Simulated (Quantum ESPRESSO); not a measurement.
# LiF (Griceite): modes at Γ and the response to a field, part 2 of 2

Aim: the zone-centre modes of LiF (Griceite).

Quantum ESPRESSO 7.5; DFT LDA, scalar-relativistic, plane waves, PseudoDojo norm-conserving pseudopotentials.

So far. Step 2 (A first look): A gap of 8.9 eV opens on this mesh, so the crystal is taken as an insulator; the start stands at -6.7 GPa. Step 4 (Self-consistent run for the response): The cell stands at -0.01 GPa, close enough for phonons. The relaxed cell has a = 3.905 Å (conventional setting).

**5. Zone-centre response**

At q = 0 one unit cell holds all displacements; symmetry groups them into irreducible representations that are solved one by one. The response to a field gives ε∞ and the Born charges, which polar modes need.

ph.in reads:

```
phonons
&inputph
   prefix = 'x'
   outdir = './tmp'
   fildyn = 'g.dyn'
   tr2_ph = 1.0d-18
   epsil = .true.
/
0.000000000000 0.000000000000 0.000000000000
```

The run is started by

```console
OMP_NUM_THREADS=1 mpirun -n 4 ph.x -nk 4 -in ph.in > ph.out
```

The log of the run:

```text
[banners, grids, parts of the stress and lines that vanish by symmetry left out]
[banner, memory and clock lines left out]
Program PHONON v.7.5

     ./tmp/x.save/

     IMPORTANT: XC functional enforced from input :
     Exchange-correlation= PW
                           (   1   4   0   0   0   0   0)
     Any further DFT definition will be discarded
     Please, verify this is what you really want

     G-vector sticks info

     Reading collected, re-writing distributed wavefunctions in ./tmp/

     Number and degeneracy of irreps per q-point
       N         xq(1)         xq(2)         xq(3)   N irreps
       1   0.000000000   0.000000000   0.000000000       2
        3   3

     Calculation of q =    0.0000000   0.0000000   0.0000000

     phonons

     bravais-lattice index     =            2
     lattice parameter (alat)  =       7.3792  a.u.
     unit-cell volume          =     100.4550 (a.u.)^3
     number of atoms/cell      =            2
     number of atomic types    =            2
     kinetic-energy cut-off    =      92.0000  Ry
     charge density cut-off    =     368.0000  Ry
     convergence threshold     =      1.0E-18
     beta                      =       0.7000
     number of iterations used =            4
     Exchange-correlation= PW
                           (   1   4   0   0   0   0   0)

     celldm(1)=    7.37922  celldm(2)=    0.00000  celldm(3)=    0.00000
     celldm(4)=    0.00000  celldm(5)=    0.00000  celldm(6)=    0.00000

     crystal axes: (cart. coord. in units of alat)
               a(1) = ( -0.5000  0.0000  0.5000 )
               a(2) = (  0.0000  0.5000  0.5000 )
               a(3) = ( -0.5000  0.5000  0.0000 )

     reciprocal axes: (cart. coord. in units 2 pi/alat)
               b(1) = ( -1.0000 -1.0000  1.0000 )
               b(2) = (  1.0000  1.0000  1.0000 )
               b(3) = ( -1.0000  1.0000 -1.0000 )

     Atoms inside the unit cell:

     Cartesian axes

     site n.  atom      mass           positions (alat units)
        1  Li      6.9400   tau(    1) = (    0.00000    0.00000    0.00000  )
        2  F      18.9984   tau(    2) = (   -0.50000    0.50000    0.50000  )

     Computing dynamical matrix for
                    q = (   0.0000000   0.0000000   0.0000000 )

     49 Sym.Ops. (with q -> -q+G )

     G cutoff =  507.5853  (  12039 G-vectors)     FFT grid: ( 32, 32, 32)
     number of k points=    29
                       cart. coord. in units 2pi/alat
        k(    1) = (   0.0000000   0.0000000   0.0000000), wk =   0.0039062
        k(    2) = (  -0.1250000   0.1250000  -0.1250000), wk =   0.0312500
        k(    3) = (  -0.2500000   0.2500000  -0.2500000), wk =   0.0312500
        [... further k-points left out ...]

     PseudoPot. # 1 for Li read from file:
     ./pseudo/Li.upf
     Pseudo is Norm-conserving, Zval =  3.0
     Using radial grid of 1944 points,  4 beta functions with:
                l(1) =   0
                l(2) =   0
                l(3) =   1
                l(4) =   1

     PseudoPot. # 2 for F  read from file:
     ./pseudo/F.upf
     Pseudo is Norm-conserving + core correction, Zval =  7.0
     Using radial grid of  824 points,  5 beta functions with:
                l(1) =   0
                l(2) =   0
                l(3) =   1
                l(4) =   1
                l(5) =   2

     Mode symmetry, O_h (m-3m)  point group:

     Electric field:
     Dielectric constant
     Born effective charges as d Force / d E

     Atomic displacements:
     There are    2 irreducible representations

     Representation     1      3 modes -  To be done

     Representation     2      3 modes -  To be done

     Alpha used in Ewald sum =   2.8000

     Electric Fields Calculation

      iter #   1   av.it.:   5.2
      thresh= 1.000E-02 alpha_mix =  0.700 |ddv_scf|^2 =  6.081E-09

      iter #   2   av.it.:  10.1
      thresh= 7.798E-06 alpha_mix =  0.700 |ddv_scf|^2 =  9.009E-11

      iter #   3   av.it.:  10.0
      thresh= 9.492E-07 alpha_mix =  0.700 |ddv_scf|^2 =  4.586E-12

      iter #   4   av.it.:   9.9
      thresh= 2.142E-07 alpha_mix =  0.700 |ddv_scf|^2 =  5.931E-14

      iter #   5   av.it.:  10.0
      thresh= 2.435E-08 alpha_mix =  0.700 |ddv_scf|^2 =  7.228E-17

      iter #   6   av.it.:  10.1
      thresh= 8.502E-10 alpha_mix =  0.700 |ddv_scf|^2 =  7.367E-20

     End of electric fields calculation

          Dielectric constant in cartesian axis

          (       2.113528600      -0.000000000      -0.000000000 )
          (      -0.000000000       2.113528600       0.000000000 )
          (      -0.000000000       0.000000000       2.113528600 )

          Effective charges (d Force / dE) in cartesian axis without acoustic sum rule applied (asr)

           atom    1  Li    Mean Z*:        1.04182
      Ex  (        1.04182       -0.00000        0.00000 )
      Ey  (       -0.00000        1.04182        0.00000 )
      Ez  (        0.00000        0.00000        1.04182 )
           atom    2  F     Mean Z*:       -1.04156
      Ex  (       -1.04156       -0.00000       -0.00000 )
      Ey  (       -0.00000       -1.04156        0.00000 )
      Ez  (       -0.00000        0.00000       -1.04156 )

          Effective charges Sum: Mean:        0.00026
              0.00026       -0.00000       -0.00000
             -0.00000        0.00026        0.00000
             -0.00000        0.00000        0.00026

          Effective charges (d Force / dE) in cartesian axis with asr applied:
           atom    1  Li    Mean Z*:        1.04169
      E*x (        1.04169        0.00000        0.00000 )
      E*y (        0.00000        1.04169       -0.00000 )
      E*z (        0.00000       -0.00000        1.04169 )
           atom    2  F     Mean Z*:       -1.04169
      E*x (       -1.04169       -0.00000       -0.00000 )
      E*y (       -0.00000       -1.04169        0.00000 )
      E*z (       -0.00000        0.00000       -1.04169 )

     Representation #   1 modes #   1   2   3

     Self-consistent Calculation

      iter #   1   av.it.:   6.9
      thresh= 1.000E-02 alpha_mix =  0.700 |ddv_scf|^2 =  2.707E-06

      iter #   2   av.it.:  10.5
      thresh= 1.645E-04 alpha_mix =  0.700 |ddv_scf|^2 =  2.541E-09

      iter #   3   av.it.:  10.6
      thresh= 5.041E-06 alpha_mix =  0.700 |ddv_scf|^2 =  1.800E-10

      iter #   4   av.it.:  10.8
      thresh= 1.342E-06 alpha_mix =  0.700 |ddv_scf|^2 =  1.210E-12

      iter #   5   av.it.:  10.5
      thresh= 1.100E-07 alpha_mix =  0.700 |ddv_scf|^2 =  3.265E-15

      iter #   6   av.it.:  10.5
      thresh= 5.714E-09 alpha_mix =  0.700 |ddv_scf|^2 =  1.157E-17

      iter #   7   av.it.:  10.2
      thresh= 3.401E-10 alpha_mix =  0.700 |ddv_scf|^2 =  3.886E-19

     End of self-consistent calculation

     Convergence has been achieved

     Representation #   2 modes #   4   5   6

     Self-consistent Calculation

      iter #   1   av.it.:   5.0
      thresh= 1.000E-02 alpha_mix =  0.700 |ddv_scf|^2 =  2.768E-07

      iter #   2   av.it.:   9.6
      thresh= 5.261E-05 alpha_mix =  0.700 |ddv_scf|^2 =  9.465E-09

      iter #   3   av.it.:  10.1
      thresh= 9.729E-06 alpha_mix =  0.700 |ddv_scf|^2 =  1.230E-11

      iter #   4   av.it.:  10.4
      thresh= 3.507E-07 alpha_mix =  0.700 |ddv_scf|^2 =  4.178E-13

      iter #   5   av.it.:  10.4
      thresh= 6.464E-08 alpha_mix =  0.700 |ddv_scf|^2 =  2.536E-15

      iter #   6   av.it.:  10.6
      thresh= 5.036E-09 alpha_mix =  0.700 |ddv_scf|^2 =  1.593E-18

      iter #   7   av.it.:  10.3
      thresh= 1.262E-10 alpha_mix =  0.700 |ddv_scf|^2 =  1.269E-19

     End of self-consistent calculation

     Convergence has been achieved

     Number of q in the star =    1
     List of q in the star:
          1   0.000000000   0.000000000   0.000000000

          Dielectric constant in cartesian axis

          (       2.113528600      -0.000000000      -0.000000000 )
          (      -0.000000000       2.113528600       0.000000000 )
          (      -0.000000000       0.000000000       2.113528600 )

          Effective charges (d Force / dE) in cartesian axis without acoustic sum rule applied (asr)

           atom    1  Li    Mean Z*:        1.04182
      Ex  (        1.04182       -0.00000        0.00000 )
      Ey  (       -0.00000        1.04182        0.00000 )
      Ez  (        0.00000        0.00000        1.04182 )
           atom    2  F     Mean Z*:       -1.04156
      Ex  (       -1.04156       -0.00000       -0.00000 )
      Ey  (       -0.00000       -1.04156        0.00000 )
      Ez  (       -0.00000        0.00000       -1.04156 )

          Effective charges Sum: Mean:        0.00026
              0.00026       -0.00000       -0.00000
             -0.00000        0.00026        0.00000
             -0.00000        0.00000        0.00026

          Effective charges (d Force / dE) in cartesian axis with asr applied:
           atom    1  Li    Mean Z*:        1.04169
      E*x (        1.04169        0.00000        0.00000 )
      E*y (        0.00000        1.04169       -0.00000 )
      E*z (        0.00000       -0.00000        1.04169 )
           atom    2  F     Mean Z*:       -1.04169
      E*x (       -1.04169       -0.00000       -0.00000 )
      E*y (       -0.00000       -1.04169        0.00000 )
      E*z (       -0.00000        0.00000       -1.04169 )

     Diagonalizing the dynamical matrix

     q = (    0.000000000   0.000000000   0.000000000 )

 **************************************************************************
     freq (    1) =       0.100293 [THz] =       3.345404 [cm-1]
     freq (    2) =       0.100293 [THz] =       3.345404 [cm-1]
     freq (    3) =       0.100293 [THz] =       3.345404 [cm-1]
     freq (    4) =      10.279248 [THz] =     342.878812 [cm-1]
     freq (    5) =      10.279248 [THz] =     342.878812 [cm-1]
     freq (    6) =      10.279248 [THz] =     342.878812 [cm-1]
 **************************************************************************

     Mode symmetry, O_h (m-3m)  point group:

     freq (   1-   3) =          3.3  [cm-1]   --> T_1u G_15  G_4- I
     freq (   4-   6) =        342.9  [cm-1]   --> T_1u G_15  G_4- I
```

Run time: 15 s. Hardware: 4 MPI ranks of Arm Neoverse V1, shared host; 60 s of CPU time.

This step gave:

* miss of the charge sum rule: 2.60e-4 e
* largest acoustic frequency at the zone centre before the sum rule: 3.35 cm⁻¹
* highest optical zone-centre mode (no LO-TO term): 342.9 cm⁻¹
* lowest optical zone-centre mode: 342.9 cm⁻¹
* mean high-frequency dielectric constant: 2.114
* largest Born charge in size (third of the trace): 1.042 e

Born charge (rows field, columns displacement), before the sum rule (e), principal values of the symmetric part by kind of site:

```tsv
atom	atoms with these values	low	middle	high	mean
Li1	1	1.04	1.04	1.04	1.04
F2	1	-1.04	-1.04	-1.04	-1.04
```

In full for Li1:

```
1.04 0.00 0.00
0.00 1.04 0.00
0.00 0.00 1.04
```

High-frequency dielectric tensor:

```
2.11 0.00 0.00
0.00 2.11 0.00
0.00 0.00 2.11
```

The acoustic modes at Γ come out as far as 3.4 cm⁻¹ from zero, where they should vanish, a small numerical error; the Born charges miss their sum rule by 2.6e-4 e, which is good.

**6. Zone-centre analysis**

A rigid shift of the crystal must cost nothing, but grids and finite bases break this; the acoustic sum rule is imposed before the matrix is diagonalised again. With Born charges the intensities follow, and the static dielectric tensor.

dynmat.in reads:

```
&input
   fildyn = 'g.dyn'
   asr = 'simple'
   fileig = 'dynmat.eig'
   lperm = .true.
/
```

The run is started by

```console
dynmat.x -in dynmat.in > dynmat.out
```

The log of the run:

```text
[banner, memory and clock lines left out]
Program DYNMAT v.7.5

     Reading Dynamical Matrix from file g.dyn
     ...Force constants read
     ...epsilon and Z* read
     A direction for q was not specified:TO-LO splitting will be absent

     Polarizability (A^3 units)
     multiply by 0.729301 for Clausius-Mossotti correction
         1.319066   -0.000000   -0.000000
        -0.000000    1.319066    0.000000
        -0.000000    0.000000    1.319066

     IR activities are in (D/A)^2/amu units

# mode   [cm-1]    [THz]      IR
    1     -0.00   -0.0000    0.0000
    2     -0.00   -0.0000    0.0000
    3      0.00    0.0000    0.0000
    4    342.87   10.2791    4.9251
    5    342.87   10.2791    4.9251
    6    342.87   10.2791    4.9251

Electronic dielectric permittivity tensor (relative, adimensional)
         2.113529   -0.000000   -0.000000
        -0.000000    2.113529    0.000000
        -0.000000    0.000000    2.113529

 ... with zone-center polar mode contributions
         8.115858    0.000000    0.000000
         0.000000    8.115858    0.000000
         0.000000    0.000000    8.115858
```

It took 0.45 s on 1 thread.

This step gave:

| Quantity | Value |
| --- | --- |
| mean static dielectric constant | 8.116 |

Unit eigenvectors of the mass-weighted matrix after the sum rule; no LO-TO term. The modes at Γ (shares of kinetic energy by element, %):

```tsv
mode	frequency (cm⁻¹)	symmetry	Li %	F %
1	0.0	acoustic	27	73
2	0.0	acoustic	27	73
3	0.0	acoustic	27	73
4	342.9	T1u	73	27
5	342.9	T1u	73	27
6	342.9	T1u	73	27
```

Displacements in mode 6 (342.9 cm⁻¹), the largest set to 1:
```
Li1  0.00  0.00  1.00
F2   0.00  0.00 -0.37
```

Degenerate modes summed, no LO-TO term. Infrared lines, with heights relative to the strongest:

```tsv
position (cm⁻¹)	lines merged	label	IR intensity, relative
343	3	T1u	100
```

Static dielectric tensor (ions relaxed, fixed cell):

```
8.12 0.00 0.00
0.00 8.12 0.00
0.00 0.00 8.12
```

The rule moves no optical mode by more than 0.1 cm⁻¹.

**7. Modes along a direction of q (1 0 0)**

A longitudinal polar mode sets up a macroscopic field that stiffens it; the term hangs on the direction from which q goes to zero.

dynmat.in reads:

```
&input
   fildyn = 'g.dyn'
   asr = 'simple'
   fileig = 'dynmat.eig'
   q(1) = 1.0
   q(2) = 0.0
   q(3) = 0.0
/
```

The run is started by

```console
dynmat.x -in dynmat.in > dynmat.out
```

The log of the run:

```text
[banner, memory and clock lines left out]
Program DYNMAT v.7.5

     Reading Dynamical Matrix from file g.dyn
     ...Force constants read
     ...epsilon and Z* read

     Polarizability (A^3 units)
     multiply by 0.729301 for Clausius-Mossotti correction
         1.319066   -0.000000   -0.000000
        -0.000000    1.319066    0.000000
        -0.000000    0.000000    1.319066

     IR activities are in (D/A)^2/amu units

# mode   [cm-1]    [THz]      IR
    1     -0.00   -0.0000    0.0000
    2      0.00    0.0000    0.0000
    3      0.00    0.0000    0.0000
    4    342.87   10.2791    4.9251
    5    342.87   10.2791    4.9251
    6    671.89   20.1428    4.9251
```

The job ended after 0.45 s (1 thread).

This step gave:

```
highest mode moved by the LO-TO term : 671.9 cm⁻¹
```

Zone-centre frequencies as printed; negative means imaginary. Modes:

```tsv
mode	frequency (cm⁻¹)
1	0
2	0
3	0
4	342.9
5	342.9
6	671.9
```

The field moves one mode, from 343 to 672 cm⁻¹; the others stay.

**8. Results**

```yaml
space_group_after_relaxation: Fm-3m
volume_per_atom: 7.44 Å³
gap_on_the_k_mesh: 9.76 eV
highest_optical_zone_centre_mode_no_lo_to_term: 342.9 cm⁻¹
highest_mode_moved_by_the_lo_to_term: 671.9 cm⁻¹
mean_high_frequency_dielectric_constant: 2.11
largest_born_charge_in_size_third_of_the_trace: 1.04 e
mean_static_dielectric_constant: 8.12
imaginary_optical_modes_at_the_zone_centre_no_q_mesh_in_this_session: none
```

In words: At the LDA level the optical modes of LiF (Griceite) at the zone centre (no LO-TO term) lie at 343 cm⁻¹. Along the directions run, the highest mode that the macroscopic field moves lies at 672 cm⁻¹. Lattice motion raises the mean dielectric constant from 2.114 to 8.116. The Born charge of Li is 1.042 e against a formal charge of +1, close to the ionic value. The Lyddane-Sachs-Teller relation holds: (ωLO/ωTO)² is 3.84 and ε₀/ε∞ is 3.84. These are harmonic frequencies at zero temperature: anharmonic shifts and linewidths and thermal expansion are left out.

[Host names and launcher messages were left out of these logs when they were recorded.]

[Logs are printed without paths, hosts, clocks, repeated set-up lines and the standing remarks that a program may print on its own settings, such as how far it seeks lower states.]

[Hosts, paths, dates, database ids (printed as entryN), source tags and the programs' standing remarks are cut or masked in the printed files.]
